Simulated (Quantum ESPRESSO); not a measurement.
# MgS (Niningerite): electronic free energy of the static lattice less the lowest against volume, fitted and tested on a withheld row

System: MgS (Niningerite), 1 Mg and 1 S in the cell, space group Fm-3m. From the study “MgS (Niningerite): from strain to phonon shift”.

Method: DFT LDA, scalar-relativistic, plane waves, JTH PAW pseudopotentials (Quantum ESPRESSO 7.5). Settings shared by all rows: cutoff 60 Ry, 8×8×8 k-mesh, fixed occupations, SCF threshold 1.00e-12 Ry. Runs of the series that gave no result are left out: uni0.01-ph (refused).

Each row is one run; the cell is scaled evenly and the fractional positions agree within 0.0002.

Computed values, one withheld (times on 4 MPI ranks of Intel Xeon Platinum 8488C (Sapphire Rapids), shared host):

```
volume (Å³/atom)  electronic free energy of the static lattice less the lowest (meV/atom)   time
          15.888                                                                    17.59  4.6 s
          16.395                                                                     4.18  4.5 s
          16.902                                                                     0.00  4.7 s
          17.409                                                                        ?  4.2 s
          17.916                                                                    14.30  4.1 s
```

Q: Fit the rows given and predict the electronic free energy of the static lattice less the lowest at volume = 17.409 Å³/atom.

**Law.** Energy against volume follows the Birch–Murnaghan form, which is a polynomial in the Eulerian strain: second order (which fixes B′ at 4), a parabola in t = (V/16.902)^(−2/3) − 1. In symbols, E = c0 + c1 t + c2 t², with electronic free energy of the static lattice less the lowest in meV/atom.

**Fit.** Least squares on 4 rows gives c0 = -0.0035912, c1 = 1.323 and c2 = 9890.43.

```csv
volume (Å³/atom),t,computed,fit,computed − fit
15.888,0.042108,17.59,17.588,0.002
16.395,0.020511,4.18,4.185,-0.005
16.902,0,0.00,-0.004,0.004
17.916,-0.038097,14.30,14.301,-0.001
```

The slope vanishes at t = -6.69e-5, so the minimum lies at V = 16.902 × (1 + t)^(−3/2) = 16.9 Å³/atom. There B = V d²E/dV² = (4/9)(1 + t)² (d²E/dt²) / V = 83.3 GPa.

**Prediction.** At volume = 17.409 Å³/atom, t = -0.019511, so the law predicts 3.736 meV/atom. The computed value is 3.75 meV/atom, 0.014 above the prediction. The row lies between fitted rows, so this is an interpolation.

[Host names and launcher messages were left out of these logs when they were recorded.]

[Logs are printed without paths, hosts, clocks, repeated set-up lines and the standing remarks that a program may print on its own settings, such as how far it seeks lower states.]

[Hosts, paths, dates, database ids (printed as entryN), source tags and the programs' standing remarks are cut or masked in the printed files.]
